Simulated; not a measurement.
**In_Zn in ZnO (P6_3mc), charge −1**

Wanted: the geometry of In_Zn at charge −1 in ZnO (P6_3mc), and the states that it brings. We take a cell of 72 host atoms with 1 Zn taken out and 1 In put in.

Main program and level: unnamed code; plane-wave PAW DFT, r2SCAN; relaxation and single points of a defect supercell at fixed charge in a uniform background.

### 1. The structure

The cell holds 72 atoms: 35 Zn, 36 O and 1 In. Its edges and angles: a = 9.705 Å, b = 9.705 Å, c = 10.424 Å, α = 90.0°, β = 90.0°, γ = 120.0°. It derives from ZnO (space group P6_3mc). Nearest the centre at fractional (0.444, 0.556, 0.500): In38 at 0.00 Å, O11 at 1.97 Å, O43 at 1.97 Å, O35 at 1.97 Å, O40 at 1.98 Å, Zn9 at 3.21 Å, Zn41 at 3.21 Å, Zn13 at 3.21 Å. The cell carries charge −1.

Screening for the image-charge correction: ε∞ = (5.30, 5.30, 5.34), ε0 = (10.07, 10.07, 10.93), from a response run on this crystal (DFPT, PBEsol) at that run's own cell.

The cell's shortest repeat is 9.7 Å.

### 2. Relaxing the atoms, r2SCAN

Random displacements of about 0.05 Å break the site symmetry at the start, so that the relaxation can reach a distorted minimum if there is one. Forces are taken at one point at (¼, ¼, ¼). The cell holds 1 electron more than the neutral one, with a uniform background that keeps it neutral on the whole.

Input file qm1.relax/input.yaml:

```yaml
crystal:
  lattice:
    - [9.70468648, 0.0, 0.0]
    - [-4.85234324, 8.40450503, 0.0]
    - [0.0, 0.0, 10.424417]
  atoms:
    - { symbol: Zn, position: [0.22222222, 0.11111111, 0.25020876] }
    - { symbol: Zn, position: [0.11111111, 0.22222222, 0.00020876] }
    - { symbol: O, position: [0.22222222, 0.11111111, 0.43994624] }
    - { symbol: O, position: [0.11111111, 0.22222222, 0.18994624] }
    - { symbol: Zn, position: [0.22222222, 0.11111111, 0.75020876] }
    - { symbol: Zn, position: [0.11111111, 0.22222222, 0.50020876] }
    - { symbol: O, position: [0.22222222, 0.11111111, 0.93994624] }
    - { symbol: O, position: [0.11111111, 0.22222222, 0.68994624] }
    - { symbol: Zn, position: [0.22222222, 0.44444444, 0.25020876] }
    - { symbol: Zn, position: [0.11111111, 0.55555556, 0.00020876] }
    - { symbol: O, position: [0.22222222, 0.44444444, 0.43994624] }
    - { symbol: O, position: [0.11111111, 0.55555556, 0.18994624] }
    - { symbol: Zn, position: [0.22222222, 0.44444444, 0.75020876] }
    - { symbol: Zn, position: [0.11111111, 0.55555556, 0.50020876] }
    - { symbol: O, position: [0.22222222, 0.44444444, 0.93994624] }
    - { symbol: O, position: [0.11111111, 0.55555556, 0.68994624] }
    - { symbol: Zn, position: [0.22222222, 0.77777778, 0.25020876] }
    - { symbol: Zn, position: [0.11111111, 0.88888889, 0.00020876] }
    - { symbol: O, position: [0.22222222, 0.77777778, 0.43994624] }
    - { symbol: O, position: [0.11111111, 0.88888889, 0.18994624] }
    - { symbol: Zn, position: [0.22222222, 0.77777778, 0.75020876] }
    - { symbol: Zn, position: [0.11111111, 0.88888889, 0.50020876] }
    - { symbol: O, position: [0.22222222, 0.77777778, 0.93994624] }
    - { symbol: O, position: [0.11111111, 0.88888889, 0.68994624] }
    - { symbol: Zn, position: [0.55555556, 0.11111111, 0.25020876] }
    - { symbol: Zn, position: [0.44444444, 0.22222222, 0.00020876] }
    - { symbol: O, position: [0.55555556, 0.11111111, 0.43994624] }
    - { symbol: O, position: [0.44444444, 0.22222222, 0.18994624] }
    - { symbol: Zn, position: [0.55555556, 0.11111111, 0.75020876] }
    - { symbol: Zn, position: [0.44444444, 0.22222222, 0.50020876] }
    - { symbol: O, position: [0.55555556, 0.11111111, 0.93994624] }
    - { symbol: O, position: [0.44444444, 0.22222222, 0.68994624] }
    - { symbol: Zn, position: [0.55555556, 0.44444444, 0.25020876] }
    - { symbol: Zn, position: [0.44444444, 0.55555556, 0.00020876] }
    - { symbol: O, position: [0.55555556, 0.44444444, 0.43994624] }
    - { symbol: O, position: [0.44444444, 0.55555556, 0.18994624] }
    - { symbol: Zn, position: [0.55555556, 0.44444444, 0.75020876] }
    - { symbol: In, position: [0.44444444, 0.55555556, 0.50020876] }
    - { symbol: O, position: [0.55555556, 0.44444444, 0.93994624] }
    - { symbol: O, position: [0.44444444, 0.55555556, 0.68994624] }
    - { symbol: Zn, position: [0.55555556, 0.77777778, 0.25020876] }
    - { symbol: Zn, position: [0.44444444, 0.88888889, 0.00020876] }
    - { symbol: O, position: [0.55555556, 0.77777778, 0.43994624] }
    - { symbol: O, position: [0.44444444, 0.88888889, 0.18994624] }
    - { symbol: Zn, position: [0.55555556, 0.77777778, 0.75020876] }
    - { symbol: Zn, position: [0.44444444, 0.88888889, 0.50020876] }
    - { symbol: O, position: [0.55555556, 0.77777778, 0.93994624] }
    - { symbol: O, position: [0.44444444, 0.88888889, 0.68994624] }
    - { symbol: Zn, position: [0.88888889, 0.11111111, 0.25020876] }
    - { symbol: Zn, position: [0.77777778, 0.22222222, 0.00020876] }
    - { symbol: O, position: [0.88888889, 0.11111111, 0.43994624] }
    - { symbol: O, position: [0.77777778, 0.22222222, 0.18994624] }
    - { symbol: Zn, position: [0.88888889, 0.11111111, 0.75020876] }
    - { symbol: Zn, position: [0.77777778, 0.22222222, 0.50020876] }
    - { symbol: O, position: [0.88888889, 0.11111111, 0.93994624] }
    - { symbol: O, position: [0.77777778, 0.22222222, 0.68994624] }
    - { symbol: Zn, position: [0.88888889, 0.44444444, 0.25020876] }
    - { symbol: Zn, position: [0.77777778, 0.55555556, 0.00020876] }
    - { symbol: O, position: [0.88888889, 0.44444444, 0.43994624] }
    - { symbol: O, position: [0.77777778, 0.55555556, 0.18994624] }
    - { symbol: Zn, position: [0.88888889, 0.44444444, 0.75020876] }
    - { symbol: Zn, position: [0.77777778, 0.55555556, 0.50020876] }
    - { symbol: O, position: [0.88888889, 0.44444444, 0.93994624] }
    - { symbol: O, position: [0.77777778, 0.55555556, 0.68994624] }
    - { symbol: Zn, position: [0.88888889, 0.77777778, 0.25020876] }
    - { symbol: Zn, position: [0.77777778, 0.88888889, 0.00020876] }
    - { symbol: O, position: [0.88888889, 0.77777778, 0.43994624] }
    - { symbol: O, position: [0.77777778, 0.88888889, 0.18994624] }
    - { symbol: Zn, position: [0.88888889, 0.77777778, 0.75020876] }
    - { symbol: Zn, position: [0.77777778, 0.88888889, 0.50020876] }
    - { symbol: O, position: [0.88888889, 0.77777778, 0.93994624] }
    - { symbol: O, position: [0.77777778, 0.88888889, 0.68994624] }
  host:
    repeats: [3, 3, 2]
    atoms:
      - { symbol: Zn, position: [0.66666667, 0.33333333, 0.50041752] }
      - { symbol: Zn, position: [0.33333333, 0.66666667, 0.00041752] }
      - { symbol: O, position: [0.66666667, 0.33333333, 0.87989248] }
      - { symbol: O, position: [0.33333333, 0.66666667, 0.37989248] }
total_charge: -1
basis:
  ecutwfc: 500
  xc_grid: 2
hamiltonian:
  xc: r2scan
  pseudopotentials: { kind: paw, paw: { folder: soft_1 } }
kpoints:
  mp_grid: { grid: [1, 1, 1], shift: [0.25, 0.25, 0.25] }
scf:
  occupations: { method: fixed }
  max_iter: 80
output:
  forces: true
  charged_corrections:
    epsilon: [5.3, 5.3, 5.34]
    static_epsilon: [10.07, 10.07, 10.93]
    defect_position: [0.444444, 0.555556, 0.500209]
relax:
  f_tol: 0.02
  max_steps: 80
  random_displacement: { amplitude: 0.05, seed: 2924 }
checkpoint:
  write: "../qm1.relax.run"
  compress: false
  write_wavefunctions: true
  write_every: 100000
```

Started as:

```sh
dft run input.yaml --threads 4 --pin off --max-ram 15073MiB --backend cpu --events-out ev --progress --plain --runs-dir out
```

Numbers of over 12 decimals in the logs are rounded to 6 here.

Log:

```text
[... repeated set-up lines and file paths are left out, and long positions are rounded to six places ...]
Engine: dft, aarch64-unknown-linux-gnu
Pseudopotentials: kind: paw
Pseudopotential: Zn, paw, valence charge 12, recommended cutoff 500 eV (meta_gga), soft_1/Zn.paw
Pseudopotential: O, paw, valence charge 6, recommended cutoff 500 eV (meta_gga), soft_1/O.paw
Pseudopotential: In, paw, valence charge 13, recommended cutoff 500 eV (meta_gga), soft_1/In.paw
Functional definition: r2SCAN
  parameter k0 = 0.174
  parameter k1 = 0.065
  parameter a1 = 4.9479
  exchange = r2scan_x(k0 = k0, k1 = k1, a1 = a1)
  correlation = r2scan_c
Crystal: 72 atoms, lattice volume = 850.248 Å³
Basis set: ecut = 500 eV, 21561 PW (Γ), exchange–correlation on 144×144×160 points (8 copies of the dense FFT grid, shifted against one another)
Bands: 397, of which v1, the nominal top of the filled ones, is band 325 counted from 1 (324 counted from 0)
Symmetry: 1 space group operations
k-points: 1
Non-local potential: Zn, projectors of the file, l = 0: 2, l = 1: 2, l = 2: 3, l = 3: 1
Non-local potential: O, projectors of the file, l = 0: 2, l = 1: 2, l = 2: 1
Non-local potential: In, projectors of the file, l = 0: 2, l = 1: 2, l = 2: 2, l = 3: 1
PAW form: soft (Blöchl's): semilocal exchange-correlation on the pseudo side does not see the compensation charge
PAW frozen core: Zn, regenerated for the run's functional (the file was generated under x = pbe(κ = 0.804, μ = 0.219515), c = pbe(β = 0.066725))
PAW frozen core: O, regenerated for the run's functional (the file was generated under x = pbe(κ = 0.804, μ = 0.219515), c = pbe(β = 0.066725))
PAW frozen core: In, regenerated for the run's functional (the file was generated under x = pbe(κ = 0.804, μ = 0.219515), c = pbe(β = 0.066725))
PAW one-centre angular grid: Zn, 590 points (default); XC on 160 Gauss nodes
PAW one-centre angular grid: O, 302 points (default); XC on 160 Gauss nodes
PAW one-centre angular grid: In, 590 points (default); XC on 160 Gauss nodes
Initial density: superposition of atomic densities (chi_scale 0.1, normalization cell, long waves kept (reshape's long-wave potential 0.06 eV rms))
Initial wavefunctions: pseudopotential atomic-orbital guess
Functional: x = r2scan, c = r2scan; τ floored in thin density (d = 2e-4 eV/Å³)
SCF iter   1: F=—  HF=-142505.672038 eV  |F-HF|=—  |Δ(HF+E_count)|=         —  Δρ=1.15e-1  dr2=5.88e1  dr2_τ=1.64e0  ethr=3.10e-3  ⟨swp⟩=4.0  Hψ=1452  notcnv=0  defer=70
preconditioner: auto → Resta (q_TF=auto, 2.609 Å⁻¹)  ε∞=5.7  [insulator: Δε(μ)=0.817 eV  Ē_g=14.907 eV  n_scr=242 (ndim 8)  ℏωp=32.5 eV  f_vac=0.000  ε∞_Penn≈5.7]
SCF iter   2: F=—  HF=-142492.146411 eV  |F-HF|=—  |Δ(HF+E_count)|=    1.35e1  Δρ=2.87e-2  dr2=5.74e0  dr2_τ=2.82e-1  ethr=3.10e-3  ⟨swp⟩=3.0  Hψ=725  notcnv=0  defer=70
SCF iter   3: F=—  HF=-142491.611001 eV  |F-HF|=—  |Δ(HF+E_count)|=   5.35e-1  Δρ=2.05e-2  dr2=2.74e0  dr2_τ=6.67e-2  ethr=8.82e-4  ⟨swp⟩=2.0  Hψ=719  notcnv=0  defer=70
SCF iter   4: F=—  HF=-142491.621836 eV  |F-HF|=—  |Δ(HF+E_count)|=   1.08e-2  Δρ=7.51e-3  dr2=2.21e-1  dr2_τ=9.83e-3  ethr=4.22e-4  ⟨swp⟩=2.0  Hψ=616  notcnv=0  defer=70
SCF iter   5: F=—  HF=-142491.785416 eV  |F-HF|=—  |Δ(HF+E_count)|=   1.64e-1  Δρ=3.19e-3  dr2=8.17e-2  dr2_τ=4.97e-3  ethr=3.40e-5  ⟨swp⟩=2.0  Hψ=723  notcnv=0  defer=70
SCF iter   6: F=—  HF=-142491.762879 eV  |F-HF|=—  |Δ(HF+E_count)|=   2.25e-2  Δρ=1.19e-3  dr2=6.47e-3  dr2_τ=7.73e-5  ethr=1.26e-5  ⟨swp⟩=2.0  Hψ=654  notcnv=0  defer=70
SCF iter   7: F=—  HF=-142491.766528 eV  |F-HF|=—  |Δ(HF+E_count)|=   3.65e-3  Δρ=3.25e-4  dr2=6.37e-4  dr2_τ=3.62e-5  ethr=9.95e-7  ⟨swp⟩=2.0  Hψ=657  notcnv=0  defer=70
SCF iter   8: F=—  HF=-142491.766664 eV  |F-HF|=—  |Δ(HF+E_count)|=   1.37e-4  Δρ=2.46e-4  dr2=2.67e-4  dr2_τ=6.40e-6  ethr=9.79e-8  ⟨swp⟩=2.0  Hψ=655  notcnv=0  defer=70
SCF iter   9: F=—  HF=-142491.766506 eV  |F-HF|=—  |Δ(HF+E_count)|=   1.58e-4  Δρ=4.34e-5  dr2=1.28e-5  dr2_τ=4.66e-7  ethr=4.11e-8  ⟨swp⟩=2.0  Hψ=614  notcnv=0  defer=70
SCF iter  10: F=-142491.766508 eV  HF=-142491.766510 eV  |F-HF|=2.20e-6  |Δ(HF+E_count)|=   4.07e-6  Δρ=2.18e-5  dr2=3.01e-6  dr2_τ=3.42e-7  ethr=1.54e-9  ⟨swp⟩=4.0  Hψ=1159  notcnv=0
SCF 1 converged in 10 iterations: F = -142491.766508 eV  dr2 = 3.01e-6
  greatest PAW one-centre occupation: 0.987 electrons in one spin orbital (limit 2), on the Zn atom at site 17 (counted from 0), in its partial waves of l = 2
relax step   1: F+E_penalty+E_count = -142491.76650825 eV  Δ(F+E_penalty+E_count) = +0.000e0 eV  max|allowed force component| = 1.838e0 eV/Å  Δτ_max = 0.0000 Å  (10 SCF iters, dr2 threshold 1.00e-5 eV, accepted)
[... the SCF cycles and remarks between the steps are left out from here to the last step ...]
relax step   2: F+E_penalty+E_count = -142492.86930758 eV  Δ(F+E_penalty+E_count) = -1.103e0 eV  max|allowed force component| = 8.817e-1 eV/Å  Δτ_max = 0.0813 Å  (7 SCF iters, dr2 threshold 1.00e-4 eV, accepted)
relax step   3: F+E_penalty+E_count = -142493.45251681 eV  Δ(F+E_penalty+E_count) = -5.832e-1 eV  max|allowed force component| = 8.075e-2 eV/Å  Δτ_max = 0.0710 Å  (7 SCF iters, dr2 threshold 4.86e-5 eV, accepted)
relax step   4: F+E_penalty+E_count = -142493.45473682 eV  Δ(F+E_penalty+E_count) = -2.220e-3 eV  max|allowed force component| = 2.268e-2 eV/Å  Δτ_max = 0.0077 Å  (6 SCF iters, dr2 threshold 4.08e-7 eV, accepted)
SCF iter   1: F=—  HF=-142493.451670 eV  |F-HF|=—  |Δ(HF+E_count)|=         —  Δρ=8.44e-4  dr2=3.67e-3  dr2_τ=1.92e-2  ethr=5.47e-6  ⟨swp⟩=5.0  Hψ=904  notcnv=0  defer=70
SCF iter   2: F=—  HF=-142493.454497 eV  |F-HF|=—  |Δ(HF+E_count)|=   2.83e-3  Δρ=4.33e-4  dr2=7.12e-4  dr2_τ=2.41e-5  ethr=5.64e-7  ⟨swp⟩=2.0  Hψ=761  notcnv=0  defer=70
SCF iter   3: F=—  HF=-142493.454488 eV  |F-HF|=—  |Δ(HF+E_count)|=   8.77e-6  Δρ=9.89e-5  dr2=5.23e-5  dr2_τ=5.55e-6  ethr=1.10e-7  ⟨swp⟩=2.0  Hψ=619  notcnv=0  defer=69
SCF iter   4: F=—  HF=-142493.455212 eV  |F-HF|=—  |Δ(HF+E_count)|=   7.24e-4  Δρ=3.57e-5  dr2=7.60e-6  dr2_τ=9.78e-7  ethr=8.04e-9  ⟨swp⟩=2.0  Hψ=655  notcnv=0  defer=67
SCF iter   5: F=—  HF=-142493.455211 eV  |F-HF|=—  |Δ(HF+E_count)|=   2.44e-7  Δρ=1.21e-5  dr2=1.24e-6  dr2_τ=3.61e-8  ethr=1.17e-9  ⟨swp⟩=2.0  Hψ=655  notcnv=0  defer=67
SCF iter   6: F=—  HF=-142493.455212 eV  |F-HF|=—  |Δ(HF+E_count)|=   3.44e-7  Δρ=7.76e-6  dr2=3.45e-7  dr2_τ=1.71e-8  ethr=1.91e-10  ⟨swp⟩=2.0  Hψ=654  notcnv=0  defer=67
SCF iter   7: F=-142493.455212 eV  HF=-142493.455212 eV  |F-HF|=3.17e-9  |Δ(HF+E_count)|=   1.27e-7  Δρ=1.62e-6  dr2=1.56e-8  dr2_τ=1.05e-9  ethr=1.54e-11  ⟨swp⟩=4.0  Hψ=1335  notcnv=0
SCF 5 converged in 7 iterations: F = -142493.455212 eV  dr2 = 1.56e-8
relax step   5: F+E_penalty+E_count = -142493.45521156 eV  Δ(F+E_penalty+E_count) = -4.747e-4 eV  max|allowed force component| = 1.172e-2 eV/Å  Δτ_max = 0.0078 Å  (7 SCF iters, accepted)
NSCF: frozen V_eff on 1 k-points
the band table was solved once a step of the walk had ended and its energy, with any forces and stress, was formed, with the checks that follow a solve (1551 applications of the Hamiltonian). They found nothing against the state; [...]
iter 1 solved again at ethr=2.38e-12 eV; its pass at ethr=3.10e-3 eV (dr2=1.55e-8 eV) is discarded
SCF iter   1: F=—  HF=-142493.455212 eV  |F-HF|=—  |Δ(HF+E_count)|=         —  Δρ=1.62e-6  dr2=1.56e-8  dr2_τ=1.06e-9  ethr=2.38e-12  ⟨swp⟩=2.0  Hψ=1377  notcnv=0
SCF iter   2: F=-142493.455212 eV  HF=-142493.455212 eV  |F-HF|=1.16e-9  |Δ(HF+E_count)|=   4.66e-9  Δρ=9.07e-7  dr2=6.40e-9  dr2_τ=1.91e-10  ethr=2.38e-12  ⟨swp⟩=3.0  Hψ=1015  notcnv=0
SCF 6 converged in 2 iterations: F = -142493.455212 eV  dr2 = 6.40e-9
NSCF: frozen V_eff on 1 k-points
the band table was solved once a step of the walk had ended and its energy, with any forces and stress, was formed, with the checks that follow a solve (1116 applications of the Hamiltonian). They found nothing against the state; [...]
SCF converged after 2 iterations
Free energy (F): -142493.455212 eV
Harris-Foulkes:  -142493.455212 eV  (|F-HF|=1.16e-9)
Internal energy: -142493.455212 eV  (E = F + TS)
E sigma→0 (E₀):  -142493.455212 eV
Fermi energy:    9.486002 eV
--- Per-component energies (eV) ---
  E_band       = 886.560033
  E_kinetic    = 11441.739889
  E_local      = -78973.243005  (includes V_loc(G=0)·N_el)
  E_nonlocal   = 31314.660245
  E_hartree    = 29821.784846
  E_xc         = -5121.000656
  E_vxc        = -5549.576736  (∫ρ·V_xc dr)
  E_paw        = -77326.975750  (= ΣΔE_a)
  E_vpaw       = -17318.493105  (= ΣTr[D̂ρ^β])
  E_aug_tail   = 0.011345  (compensation charges beyond the density's cutoff)
  E_vtau       = 327.892502  (kinetic-family band-sum trace: ∫τ·v_τ [+ j·A + Jᵃ·Aᵃ] dr)
  E_ewald      = -53643.856204
  E_core_change = -6.575921  (= ΣΔE_core)
  E_smearing   = -0.000000  (= −TS)
  E_closure    = 0.000000  (closes the sum)
  E_deformation_potential = -14.341671  (in the stress; not in F)
  Σ components = -142493.455212   (vs F -142493.455212, Δ=0.00e0)
--- Forces (eV/Å), atoms counted from 1 ---
  atom   1  Zn    -0.00225307     0.00001298    -0.00591100
  atom   2  Zn    -0.00228735     0.00053453     0.00237840
  [... 6 atoms left out ...]
  atom   9  Zn    -0.00470477    -0.00355240     0.00256309
  [... 1 atom left out ...]
  atom  11  O     -0.00267650     0.00102513     0.00104845
  [... 1 atom left out ...]
  atom  13  Zn    -0.00235606    -0.00174480     0.00544262
  [... 19 atoms left out ...]
  atom  33  Zn     0.00284139     0.00405557    -0.00548812
  [... 1 atom left out ...]
  atom  35  O      0.00608192    -0.01170783    -0.00060145
  [... 2 atoms left out ...]
  atom  38  In    -0.01119787    -0.00034720    -0.00715500
  [... 1 atom left out ...]
  atom  40  O     -0.00316634    -0.00218685     0.01037631
  atom  41  Zn     0.00584737     0.00023419     0.00050650
  [... 1 atom left out ...]
  atom  43  O     -0.00607694     0.00665509    -0.00158750
  [... 1 atom left out ...]
  atom  45  Zn    -0.00049022     0.00632403     0.00412473
  [... 27 atoms left out ...]
  max |Σ_I F_I| component: 4.03e-3 eV/Å
--- Charged-cell corrections in eV (Makov–Payne, q = -1.000 e, ε = [10.070, 10.070, 10.930]) ---
  F (periodic)     = -142493.455212  (uncorrected; the corrections below are reported, never added to it)
  E_corr1          = +0.209311  (monopole, q²α_M/2ε̄L, of the cell on which ε is isotropic)
  F Makov-Payne    = -142493.245900  (F + E_corr1; no measured alignment; for a localised charge, not one spread in a band: unchecked)
  no potential alignment in this run, which stands beside a crystal: run the host's input off dft write-host-input, and read the two finished runs by dft place-levels (neither reads a slab, a wire or a sheet, whose cell leaves a vacuum)
--- Band table (eV) ---
  k-point 0: bands = ["-12.0237", "-11.9241", "-11.8797", "-11.8694", [... 389 left out ...] "17.8720", "17.9306", "17.9439", "17.9861"]
--- Relaxed structure (5 steps of the walk, 5 accepted, 0 SCFs on fresh bases) ---
  F+E_penalty+E_count = -142493.45521156 eV   max|allowed force component| = 1.172e-2 eV/Å
  atoms:
    - { symbol: Zn, position: [0.221608, 0.110787, 0.251062] }
    - { symbol: Zn, position: [0.109673, 0.219926, 0.000566] }
    [... 6 atoms left out ...]
    - { symbol: Zn, position: [0.218545, 0.442924, 0.243640] }
    [... 1 atom left out ...]
    - { symbol: O, position: [0.208672, 0.437082, 0.434778] }
    [... 1 atom left out ...]
    - { symbol: Zn, position: [0.216498, 0.442142, 0.756016] }
    [... 19 atoms left out ...]
    - { symbol: Zn, position: [0.556837, 0.442604, 0.243814] }
    [... 1 atom left out ...]
    - { symbol: O, position: [0.561982, 0.437903, 0.434858] }
    [... 2 atoms left out ...]
    - { symbol: In, position: [0.444045, 0.555452, 0.500806] }
    [... 1 atom left out ...]
    - { symbol: O, position: [0.443281, 0.555762, 0.703384] }
    - { symbol: Zn, position: [0.556532, 0.781074, 0.243699] }
    [... 1 atom left out ...]
    - { symbol: O, position: [0.562268, 0.790854, 0.434722] }
    [... 1 atom left out ...]
    - { symbol: Zn, position: [0.556861, 0.782713, 0.755934] }
    [... 27 atoms left out ...]
```

It took 2.6 min on 4 threads of Arm Neoverse V2, shared host; peak memory 2.9 GiB; 9.8 min of CPU time.

Step by step:

```csv
step,energy less that of the first step (eV),largest force component (eV/Å)
1,0.0000,1.8379
2,-1.1028,0.8817
3,-1.6860,0.0807
4,-1.6882,0.0227
5,-1.6887,0.0117
```

The atoms that moved most (Å, from the sites as typed, ahead of the random displacement, the mean shift of all atoms taken out):

```csv
atom,dx,dy,dz,length
O40,-0.007,0.003,0.134,0.134
O35,0.099,-0.054,-0.059,0.127
O43,0.007,0.111,-0.060,0.127
O11,-0.091,-0.061,-0.060,0.124
Zn41,-0.001,0.029,-0.074,0.079
Zn9,-0.023,-0.012,-0.074,0.079
Zn33,0.027,-0.014,-0.073,0.079
Zn13,-0.039,-0.018,0.055,0.070
```

The largest force component ends at 0.0117 eV/Å, within the tolerance of 0.02 eV/Å. The energy fell by 1.69 eV, counted from the randomly displaced start.

Neighbours of In38 at the end:

| atom | distance (Å) |
| --- | --- |
| O11 | 2.095 |
| O43 | 2.095 |
| O35 | 2.095 |
| O40 | 2.112 |
| O36 | 3.221 |
| Zn37 | 3.266 |
| Zn14 | 3.269 |
| Zn46 | 3.270 |
| Zn70 | 3.271 |
| Zn6 | 3.272 |
| Zn30 | 3.274 |
| Zn45 | 3.274 |
| Zn13 | 3.276 |
| Zn62 | 3.277 |
| Zn33 | 3.282 |
| Zn9 | 3.283 |

[end of part 1 of 2]

[Logs are printed without paths, hosts, clocks, repeated set-up lines and the standing remarks that a program may print on its own settings, such as how far it seeks lower states.]

[Hosts, paths, dates, database ids (printed as entryN), source tags and the programs' standing remarks are cut or masked in the printed files.]

[A defect's name tells the site on which it was built; relaxed atoms can leave that site.]

[For some hosts the program warned that the k-mesh of the response run may be too coarse for force constants and the static dielectric constant; such warnings are not shown here.]
